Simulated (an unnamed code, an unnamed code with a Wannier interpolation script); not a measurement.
**G0W0 band structure of PbI2 (P6_3mc)**

Aim: the G0W0 bands of PbI2 (P6_3mc) along the symmetry lines, with the gap off the mesh.

Calculated with the unnamed code; LDA, Wannier functions and G0W0, plane waves, PAW.

## (1) The starting structure

Symmetry: P6_3mc, No. 186, hexagonal system. The conventional cell has a = 4.557 Å, b = 4.557 Å, c = 13.958 Å, α = 90.00°, β = 90.00°, γ = 120.00°. Nearest to Pb lie 6 I at 3.22 Å. Nearest to I lie 3 Pb at 3.22 Å. Nearest to I lie 3 Pb at 3.22 Å. Farther neighbours and most contacts between anions are not listed.

Coordinates:

```cif
data_structure
_symmetry_space_group_name_H-M 'P 1'
_symmetry_Int_Tables_number 1
_cell_length_a 4.5570
_cell_length_b 4.5570
_cell_length_c 13.9580
_cell_angle_alpha 90.000
_cell_angle_beta 90.000
_cell_angle_gamma 120.000
_cell_volume 251.02
loop_
_atom_site_label
_atom_site_type_symbol
_atom_site_fract_x
_atom_site_fract_y
_atom_site_fract_z
_atom_site_occupancy
Pb1 Pb 0.33333 0.66667 0.00000 1
Pb2 Pb 0.66667 0.33333 0.50000 1
I3 I 0.33333 0.66667 0.36700 1
I4 I 0.66667 0.33333 0.86700 1
I5 I 0.00000 0.00000 0.63300 1
I6 I 0.00000 0.00000 0.13300 1
```

The cell and positions come from the Crystallography Open Database and are kept as given unless a step says otherwise. This is not the form that PbI2 usually takes at ambient conditions. Spin-orbit coupling is left out unless a step names it. The default PAW set here is soft_2. Its files were made with PBE.

## (2) LDA bands

The cheap functional maps the bands first; the places of the edges decide which points the dearer methods must see.

This step: DFT, LDA, plane waves, PAW.

Input file input.yaml:

```yaml
crystal:
  lattice:
    - [4.557, 0.0, 0.0]
    - [-2.2785, 3.946477765, 0.0]
    - [0.0, 0.0, 13.958]
  atoms:
    - { symbol: Pb, position: [0.3333333333, 0.6666666667, 0.0] }
    - { symbol: Pb, position: [0.6666666667, 0.3333333333, 0.5] }
    - { symbol: I, position: [0.3333333333, 0.6666666667, 0.367] }
    - { symbol: I, position: [0.6666666667, 0.3333333333, 0.867] }
    - { symbol: I, position: [0.0, 0.0, 0.633] }
    - { symbol: I, position: [0.0, 0.0, 0.133] }
kpoints:
  mp_grid: { grid: [6, 6, 2] }
  band_path:
    path:
      - [[0.0, 0.0, 0.0], [0.5, 0.0, 0.0], [0.33333333, 0.33333333, 0.0], [0.0, 0.0, 0.0], [0.0, 0.0, 0.5], [0.5, 0.0, 0.5], [0.33333333, 0.33333333, 0.5], [0.0, 0.0, 0.5]]
      - [[0.5, 0.0, 0.5], [0.5, 0.0, 0.0]]
      - [[0.33333333, 0.33333333, 0.5], [0.33333333, 0.33333333, 0.0]]
    npoints: 10
hamiltonian:
  xc: lda
scf:
  occupations: { method: fermi_dirac, width: 0.02 }
  n_extra_bands: 133
output:
  eigenvalues: true
  fatbands: true
  write_density: true
  write_potential: true
  elf: true
  volumetric_format: npy
```

Launch:

```sh
dft run input.yaml --threads 3 --pin off --max-ram 92160MiB --backend cuda --events-out ev --progress --plain --runs-dir out --devices 1 --max-vram 13GiB  # rebuilt from the run's record
```

Numbers of over 12 decimals in the logs are rounded to 6 here.

The log of the run:

```text
scf.n_extra_bands = 133 over 48 filled bands (N_el = 96.0): the run solves 181 bands
GPUs: using 1 of 1 available (devices: 1).
Engine: dft, x86_64-unknown-linux-gnu
Pseudopotentials: kind: paw
Pseudopotential: Pb, paw, valence charge 14, recommended cutoff 420 eV (normal), Pb.paw
Pseudopotential: I, paw, valence charge 17, recommended cutoff 420 eV (normal), I.paw
Functional definition: SPW92
  exchange = slater_x
  correlation = pw_c
device memory: the entry about to start is reckoned to put 6.9 GiB on a device that reports 50.2 GiB free (of which the cap on the GPU budget leaves the run 13.0 GiB)
GPU FFT provider: cuFFT
GPU libraries: cuBLAS 13.8.2, cuFFT 12.4.0, cuSOLVER 12.3.4
Crystal: 6 atoms, lattice volume = 251.022 Å³
Basis set: ecut = 420 eV, 4937 PW (Γ)
Bands: 181, of which v1, the nominal top of the filled ones, is band 48 counted from 1 (47 counted from 0)
Symmetry: 12 space group operations
Space group: P63mc (ITA 186), of the structure as read, at distance tolerance 6.3e-5 Å
k-points: 14 of 72
Non-local potential: Pb, projectors of the file, l = 0: 2, l = 1: 2, l = 2: 2, l = 3: 2
Non-local potential: I, projectors of the file, l = 0: 2, l = 1: 2, l = 2: 2, l = 3: 2
PAW form: soft (Blöchl's): semilocal exchange-correlation on the pseudo side does not see the compensation charge
PAW frozen core: Pb, regenerated for the run's functional, and the local potential with it (the file was generated under x = pbe(κ = 0.804, μ = 0.219515), c = pbe(β = 0.066725))
PAW frozen core: I, regenerated for the run's functional, and the local potential with it (the file was generated under x = pbe(κ = 0.804, μ = 0.219515), c = pbe(β = 0.066725))
PAW one-centre angular grid: Pb, 590 points (default); XC on 64 Gauss nodes
PAW one-centre angular grid: I, 590 points (default); XC on 64 Gauss nodes
Initial density: superposition of atomic densities (neutral atoms: chi_scale 0, normalization atom), corrected by the library's trained network
Initial wavefunctions: pseudopotential atomic-orbital guess
GPU buffer pool allocated for 98304 grid points (all kernels)
GPU transforms: local potential and band sums: pruned to the plane-wave sphere, on 30×32×96
Functional: x = slater, c = lda
SCF iter   1: F=—  HF=-52631.617859 eV  |F-HF|=—  |Δ(HF+E_count)|=         —  Δρ=3.93e-3  dr2=2.49e-2  ethr=1.77e-3  ⟨swp⟩=6.0  Hψ=12952  notcnv=0  defer=916
preconditioner: auto → Resta (q_TF=auto, 2.324 Å⁻¹)  ε∞=1.4  [insulator: Δε(μ)=1.998 eV  Ē_g=28.776 eV  σ=0.020 eV  W_gap=1.00  n_scr=52 (ndim 8)  ℏωp=17.5 eV  f_vac=0.120  D(μ)=0.00/eV (n_scr^D=0)  ε∞_Penn≈1.4]
SCF iter   2: F=—  HF=-52631.607156 eV  |F-HF|=—  |Δ(HF+E_count)|=   1.07e-2  Δρ=2.02e-3  dr2=4.94e-3  ethr=2.59e-5  ⟨swp⟩=2.4  Hψ=3345  notcnv=0  defer=1772
SCF iter   3: F=—  HF=-52631.607158 eV  |F-HF|=—  |Δ(HF+E_count)|=   2.92e-6  Δρ=3.54e-4  dr2=4.40e-4  ethr=5.14e-6  ⟨swp⟩=2.1  Hψ=1236  notcnv=0  defer=1772
SCF iter   4: F=—  HF=-52631.607316 eV  |F-HF|=—  |Δ(HF+E_count)|=   1.57e-4  Δρ=1.17e-4  dr2=8.97e-5  ethr=4.59e-7  ⟨swp⟩=2.0  Hψ=1434  notcnv=0  defer=1772
SCF iter   5: F=—  HF=-52631.606972 eV  |F-HF|=—  |Δ(HF+E_count)|=   3.43e-4  Δρ=5.62e-5  dr2=7.98e-6  ethr=9.35e-8  ⟨swp⟩=2.0  Hψ=909  notcnv=0  defer=1772
SCF iter   6: F=—  HF=-52631.606971 eV  |F-HF|=—  |Δ(HF+E_count)|=   1.02e-6  Δρ=2.26e-5  dr2=1.50e-6  ethr=8.31e-9  ⟨swp⟩=2.9  Hψ=1406  notcnv=0  defer=1772
SCF iter   7: F=—  HF=-52631.606971 eV  |F-HF|=—  |Δ(HF+E_count)|=   5.31e-8  Δρ=7.03e-6  dr2=4.92e-7  ethr=1.56e-9  ⟨swp⟩=2.1  Hψ=1452  notcnv=0  defer=1772
SCF iter   8: F=-52631.606971 eV  HF=-52631.606971 eV  |F-HF|=3.70e-8  |Δ(HF+E_count)|=   1.10e-7  Δρ=2.57e-6  dr2=4.58e-8  ethr=1.04e-10  ⟨swp⟩=15.5  Hψ=22194  notcnv=0
SCF 1 converged in 8 iterations: F = -52631.606971 eV  dr2 = 4.58e-8
[...]
device memory: the entry about to start is reckoned to put 6.2 GiB on a device that reports 49.6 GiB free (of which the cap on the GPU budget leaves the run 13.0 GiB)
NSCF: frozen V_eff on 93 k-points
SCF converged after 8 iterations
Free energy (F): -52631.606971 eV
Harris-Foulkes:  -52631.606971 eV  (|F-HF|=3.70e-8)
Internal energy: -52631.606971 eV  (E = F + TS)
E sigma→0 (E₀):  -52631.606971 eV
Fermi energy:    5.872044 eV
--- Per-component energies (eV) ---
  E_band       = -1769.571237
  E_kinetic    = 1332.462896
  E_local      = -11014.988554  (includes V_loc(G=0)·N_el)
  E_nonlocal   = 363.955810
  E_hartree    = 5335.241491
  E_xc         = -947.654715
  E_vxc        = -781.472801  (∫ρ·V_xc dr)
  E_paw        = -38837.952404  (= ΣΔE_a)
  E_vpaw       = -2340.005768  (= ΣTr[D̂ρ^β])
  E_aug_tail   = 0.000309  (compensation charges beyond the density's cutoff)
  E_ewald      = -8865.641237
  E_core_change = 2.969433  (= ΣΔE_core)
  E_smearing   = -0.000000  (= −TS)
  E_closure    = -0.000000  (closes the sum)
  Σ components = -52631.606971   (vs F -52631.606971, Δ=0.00e0)
--- Band table (eV; the first three rows and the last of 14) ---
  k-point 0: bands = [... 44 lower, 4.1120, 4.1157, 4.1157, 4.8563, 6.8877, 7.1381, 7.9427, 7.9427, ... 129 higher]
  k-point 1: bands = [... 44 lower, 4.0475, 4.0475, 4.5634, 4.5634, 7.0138, 7.0138, 7.9916, 7.9916, ... 129 higher]
  k-point 2: bands = [... 44 lower, 4.1730, 4.2325, 4.5185, 4.6826, 7.3646, 7.6644, 8.0634, 8.1708, ... 129 higher]
  k-point 13: bands = [... 44 lower, 3.6816, 3.6816, 4.4486, 4.4486, 8.4663, 8.4663, 8.5255, 8.5255, ... 129 higher]
```

Run time: 23 s. Hardware: 1 × NVIDIA H100 80GB HBM3 (shared by 6 runs) with 3 threads of AMD EPYC 7R13 (Zen 3), shared host; peak memory 1.3 GiB; 22 s of CPU time.

In the SCF lines HF is the Harris–Foulkes energy and dr2 the Hartree energy of the density residual, in eV; the loop may stop once dr2 is under the threshold and the program's other checks hold. Hψ counts applications of the Hamiltonian.

This step gave:

* filled bands: 48
* gap: 2.031 eV
* valence top at: Γ
* conduction bottom at: Γ
* least direct gap: 2.031 eV

The gap is direct, at Γ.

ELF in the ac plane at fractional y = 0.333, with atoms of Pb and I within 0.2 Å of it. It is the smooth field of the valence electrons, not physical close to the nuclei.

Values, 24 rows by 14 columns, each cell a mean:
```
0.17 0.22 0.26 0.24 0.19 0.17 0.28 0.45 0.59 0.63 0.60 0.50 0.32 0.18
0.23 0.13 0.13 0.13 0.20 0.42 0.64 0.67 0.62 0.59 0.61 0.66 0.67 0.51
0.47 0.16 0.06 0.12 0.38 0.68 0.68 0.57 0.35 0.31 0.31 0.52 0.66 0.71
0.54 0.19 0.04 0.12 0.45 0.72 0.69 0.59 0.36 0.32 0.32 0.54 0.67 0.74
0.33 0.09 0.02 0.05 0.25 0.57 0.73 0.72 0.67 0.64 0.66 0.71 0.73 0.64
0.06 0.04 0.04 0.03 0.05 0.13 0.34 0.53 0.65 0.68 0.66 0.57 0.39 0.19
0.19 0.31 0.38 0.34 0.22 0.09 0.05 0.06 0.11 0.15 0.13 0.07 0.05 0.08
0.57 0.67 0.71 0.69 0.61 0.41 0.17 0.05 0.02 0.01 0.02 0.04 0.14 0.34
0.66 0.72 0.74 0.74 0.69 0.53 0.25 0.09 0.05 0.05 0.05 0.08 0.21 0.44
0.52 0.65 0.70 0.68 0.57 0.35 0.19 0.18 0.24 0.27 0.25 0.20 0.18 0.29
0.23 0.33 0.41 0.36 0.25 0.20 0.28 0.38 0.39 0.36 0.38 0.40 0.31 0.22
0.14 0.09 0.08 0.08 0.12 0.25 0.40 0.36 0.10 0.02 0.06 0.30 0.41 0.30
0.14 0.13 0.15 0.14 0.14 0.23 0.37 0.39 0.20 0.11 0.16 0.36 0.39 0.27
0.31 0.47 0.54 0.50 0.36 0.23 0.23 0.32 0.39 0.40 0.40 0.34 0.25 0.20
0.60 0.70 0.72 0.71 0.63 0.43 0.21 0.14 0.15 0.17 0.16 0.13 0.17 0.35
0.66 0.72 0.73 0.72 0.67 0.53 0.28 0.10 0.04 0.03 0.03 0.06 0.21 0.46
0.44 0.52 0.55 0.53 0.46 0.33 0.17 0.06 0.02 0.01 0.01 0.03 0.12 0.27
0.08 0.10 0.11 0.10 0.08 0.06 0.03 0.01 0.01 0.00 0.00 0.01 0.02 0.05
0.17 0.21 0.23 0.22 0.18 0.12 0.05 0.02 0.01 0.00 0.01 0.02 0.05 0.10
0.56 0.64 0.67 0.66 0.59 0.44 0.22 0.07 0.02 0.01 0.01 0.06 0.18 0.37
0.65 0.71 0.73 0.72 0.68 0.55 0.31 0.11 0.02 0.01 0.02 0.08 0.26 0.48
0.50 0.57 0.60 0.58 0.52 0.40 0.22 0.08 0.02 0.01 0.02 0.07 0.19 0.35
0.22 0.27 0.29 0.28 0.23 0.16 0.09 0.04 0.02 0.02 0.02 0.03 0.08 0.14
0.18 0.23 0.26 0.24 0.20 0.13 0.08 0.08 0.12 0.15 0.14 0.09 0.07 0.10
```
Columns run along a (4.6 Å), rows up along c (14.0 Å). Atoms in or near the plane, at fractional coordinates: Pb at (0.67, 0.50), I at (0.67, 0.87).

Valence density in the ac plane at fractional y = 0.333, with atoms of Pb and I within 0.2 Å of it. It is the smooth field of the valence electrons, not physical close to the nuclei.

Ten steps, logarithmic in the rise over the least value, from '_' (0 e/Å³) to '@' (12 e/Å³), each cell a mean:
```
..................::........
....____....::--==++==--::..
..______..::--++%%@@@@**==::
..______..::--++%%@@@@**==::
__________..::--==++++--::..
______________....::......__
____________________________
..........__________________
..::::::....______________..
....::............::........
............::--++**++==::..
..______....--**%%%%%%**==::
..______....--++##%%##**==::
..............::======--::..
..::::::....................
..::::::....______________..
__........__________________
____________________________
____________________________
..........__________________
..::::::....______________..
..::::::....______________..
....::......________________
....::......________________
```
Columns run along a (4.6 Å), rows up along c (14.0 Å). Atoms in or near the plane, at fractional coordinates: Pb at (0.67, 0.50), I at (0.67, 0.87).

## (3) Wannier functions (I:5p Pb:6p) on 12×12×4

Localised functions give a small Hamiltonian that interpolates between mesh points at no cost.

This step: maximally localised Wannier functions, LDA, plane waves, PAW.

input.yaml, the sections that differ from step 2:

```yaml
kpoints:
  mp_grid: { grid: [6, 6, 2] }
scf:
  occupations: { method: fixed }
  n_extra_bands: 133
output:
  wannier:
    kmesh: [12, 12, 4]
    projections: [{ species: I, l: p, shell: 5 }, { species: Pb, l: p, shell: 6 }]
    minimise: true
    write_hr: true
    seedname: w
    conv_tol: 1.0e-07
    max_iter: 4000
    disentanglement:
      window: [1.37, 10.99]
      frozen_window: [1.37, 7.99]
      conv_tol: 1.0e-08
# crystal, hamiltonian: as in step 2
```

The log of the run:

```text
[...]
GPUs: using 1 of 1 available (devices: 1).
[...]
GPU FFT provider: cuFFT
GPU libraries: cuBLAS 13.8.2, cuFFT 12.4.0, cuSOLVER 12.3.4
Crystal: 6 atoms, lattice volume = 251.022 Å³
Basis set: ecut = 420 eV, 4937 PW (Γ)
Bands: 181, of which v1, the nominal top of the filled ones, is band 48 counted from 1 (47 counted from 0)
Symmetry: 12 space group operations
[...]
k-points: 14 of 72
[...]
GPU buffer pool allocated for 98304 grid points (all kernels)
[...]
SCF iter   1: F=—  HF=-52631.617967 eV  |F-HF|=—  |Δ(HF+E_count)|=         —  Δρ=3.93e-3  dr2=2.52e-2  ethr=1.77e-3  ⟨swp⟩=5.0  Hψ=8603  notcnv=0  defer=1831
[...]
SCF iter   8: F=-52631.606971 eV  HF=-52631.606971 eV  |F-HF|=2.81e-8  |Δ(HF+E_count)|=   6.47e-8  Δρ=2.50e-6  dr2=3.41e-8  ethr=1.04e-10  ⟨swp⟩=18.0  Hψ=25874  notcnv=0
SCF 1 converged in 8 iterations: F = -52631.606971 eV  dr2 = 3.41e-8
[...]
NSCF: frozen V_eff on 14 k-points
the band table was solved once the SCF had ended and its energy, with any forces and stress, was formed, with the checks that follow a solve (9170 applications of the Hamiltonian). They found nothing against the state; the energy, forces and stress were not computed again (output.eigenvalues in the input reference)
[...]
the Wannier pass solved 60 of the 576 points of its mesh, and has the states at the others by symmetry: states obtained by the crystal's operations at points that were solved too leave a residual of 4.59e-13 eV (read by the count's bands and the next), within 4.76e-6 eV
SCF converged after 8 iterations
Free energy (F): -52631.606971 eV
[...]
Internal energy: -52631.606971 eV  (E = F + TS)
E sigma→0 (E₀):  -52631.606971 eV
Fermi energy:    4.856319 eV
[...]
--- Band table (eV; the first three rows and the last of 14) ---
  k-point 0: bands = [... 44 lower, 4.1120, 4.1156, 4.1156, 4.8563, 6.8877, 7.1381, 7.9427, 7.9427, ... 129 higher]
  k-point 1: bands = [... 44 lower, 4.0475, 4.0475, 4.5634, 4.5634, 7.0138, 7.0138, 7.9916, 7.9916, ... 129 higher]
  k-point 2: bands = [... 44 lower, 4.1730, 4.2325, 4.5185, 4.6826, 7.3646, 7.6644, 8.0634, 8.1708, ... 129 higher]
  k-point 13: bands = [... 44 lower, 3.6816, 3.6816, 4.4486, 4.4486, 8.4663, 8.4663, 8.5255, 8.5255, ... 129 higher]
Wannier search: line search 1 of at most 4000: gauge-dependent spread (as the search counts it) 0.6710849 Å², largest recent change 5.8e-1 Å² and fall left 6.5e-5 Å² against conv_tol 1.0e-7 Å², 0 stops escaped
```

It took 48 s on 1 × NVIDIA H100 80GB HBM3 (shared by 6 runs) with 3 threads; peak memory 3.3 GiB.

w.win, one line in 2:

```text
! dft wannier90 interface
! states of the run's bands (counted from 1): 1-56
num_wann  = 18
conv_tol = 1e-7
dis_win_min = 1.37
dis_froz_min = 1.37
dis_num_iter = 10000
guiding_centres = true

Ang
      -2.2784999999868116       3.9464777650228435                      0.0
end unit_cell_cart
begin atoms_frac
Pb        0.6666666666666666       0.3333333333333333                      0.5
I         0.6666666666666666       0.3333333333333333                    0.867
I                        0.0                      0.0                    0.133
```

This step gave:

* gauge-invariant spread: 53.31 Å²
* diagonal spread: 0.06472 Å²
* off-diagonal spread: 0.5695 Å²
* total spread: 53.95 Å²
* least projectability: 0.6398
* localisation steps: 34
* disentanglement steps: 79
* r.m.s. interpolation error: 3.50e-5 eV
* r.m.s. error near the gap: 3.52e-5 eV

Near the gap the model misses directly solved bands by 0.0 meV r.m.s. and by 0 meV at most in the window tested. This tests the starting bands, not the corrections carried with them.

Wannier functions, by row:

```
function   x (Å)   y (Å)  z (Å)  spread (Å²)  nearest atom  distance (Å)
       1   0.057   2.664  5.099        2.475            I3          0.07
       2  -0.057   2.664  5.099        2.475            I3          0.07
       3       0   2.565  5.099        2.475            I3          0.07
       4   2.336   1.283  12.08        2.475            I4          0.07
       5   2.221   1.283  12.08        2.475            I4          0.07
       6   2.279   1.381  12.08        2.475            I4          0.07
       7   0.061  -0.035  8.857        2.462            I5         0.073
       8  -0.061  -0.035  8.857        2.462            I5         0.073
       9       0    0.07  8.857        2.462            I5         0.073
      10  -0.061   0.035  1.878        2.462            I6         0.073
      11   0.061   0.035  1.878        2.462            I6         0.073
      12       0   -0.07  1.878        2.462            I6         0.073
      13       0   2.631  0.015        3.983           Pb1         0.015
      14       0   2.635  0.001        4.089           Pb1         0.004
      15       0   2.627  0.001        4.089           Pb1         0.004
      16   2.278   1.315  6.994        3.983           Pb2         0.015
      17   2.279   1.312   6.98        4.089           Pb2         0.004
      18   2.278   1.319   6.98        4.089           Pb2         0.004
```

Frozen up to 3.13 eV; above it the model need not follow the bands. The electronic bands at the labelled points (eV, zero at the valence-band top):

```
    point  band 45  band 46  band 47  band 48  band 49  band 50  band 51  band 52
        Γ    -0.74    -0.74    -0.74     0.00     2.03     2.28     3.09     3.09
  halfway    -0.76    -0.70    -0.50    -0.19     2.52     3.05     3.46     3.69
        M    -1.05    -0.90    -0.77    -0.68     2.70     3.14     3.57     3.87
  halfway    -0.97    -0.89    -0.48    -0.46     3.26     3.37     3.60     3.63
        K    -1.38    -0.77    -0.27    -0.27     3.19     3.51     3.51     4.17
  halfway    -1.04    -0.72    -0.44    -0.14     3.12     3.18     3.27     3.68
        Γ    -0.74    -0.74    -0.74     0.00     2.03     2.28     3.09     3.09
  halfway    -0.76    -0.76    -0.57    -0.08     2.07     2.25     3.10     3.10
        A    -0.81    -0.81    -0.29    -0.29     2.16     2.16     3.14     3.14
  halfway    -0.83    -0.83    -0.40    -0.40     2.83     2.83     3.57     3.57
        L    -0.95    -0.95    -0.58    -0.58     2.85     2.85     3.79     3.79
  halfway    -1.07    -1.07    -0.39    -0.39     3.24     3.24     3.74     3.74
        H    -1.17    -1.17    -0.41    -0.41     3.61     3.61     3.67     3.67
  halfway    -0.74    -0.74    -0.29    -0.29     3.04     3.04     3.50     3.50
        A    -0.81    -0.81    -0.29    -0.29     2.16     2.16     3.14     3.14
jump to L    -0.95    -0.95    -0.58    -0.58     2.85     2.85     3.79     3.79
  halfway    -1.09    -0.82    -0.80    -0.56     2.73     3.04     3.63     3.95
        M    -1.05    -0.90    -0.77    -0.68     2.70     3.14     3.57     3.87
jump to H    -1.17    -1.17    -0.41    -0.41     3.61     3.61     3.67     3.67
  halfway    -1.28    -0.88    -0.33    -0.33     3.33     3.56     3.56     4.02
        K    -1.38    -0.77    -0.27    -0.27     3.19     3.51     3.51     4.17
```

The same for Kohn-Sham, solved directly:

```
point  band 45  band 46  band 47  band 48  band 49  band 50  band 51  band 52
    Γ    -0.74    -0.74    -0.74     0.00     2.03     2.28     3.09     3.09
    M    -1.05    -0.90    -0.77    -0.68     2.70     3.14     3.57     3.87
    K    -1.38    -0.77    -0.27    -0.27     3.19     3.51     3.51     4.17
    Γ    -0.74    -0.74    -0.74     0.00     2.03     2.28     3.09     3.09
    A    -0.81    -0.81    -0.29    -0.29     2.16     2.16     3.14     3.14
    L    -0.95    -0.95    -0.58    -0.58     2.85     2.85     3.79     3.79
    H    -1.17    -1.17    -0.41    -0.41     3.61     3.61     3.67     3.67
    A    -0.81    -0.81    -0.29    -0.29     2.16     2.16     3.14     3.14
    L    -0.95    -0.95    -0.58    -0.58     2.85     2.85     3.79     3.79
    M    -1.05    -0.90    -0.77    -0.68     2.70     3.14     3.57     3.87
    H    -1.17    -1.17    -0.41    -0.41     3.61     3.61     3.67     3.67
    K    -1.38    -0.77    -0.27    -0.27     3.19     3.51     3.51     4.17
```

[end of part 1 of 2]

[Paths, hosts, dates, memory and timing lines, banners, echoed tables and standing remarks are left out of the program output.]

[Logs are printed without paths, hosts, clocks, repeated set-up lines and the standing remarks that a program may print on its own settings, such as how far it seeks lower states.]

[Runs of the session that timed out or met a known fault of the program may be left out.]

[Hosts, paths, dates, database ids (printed as entryN), source tags and the programs' standing remarks are cut or masked in the printed files.]
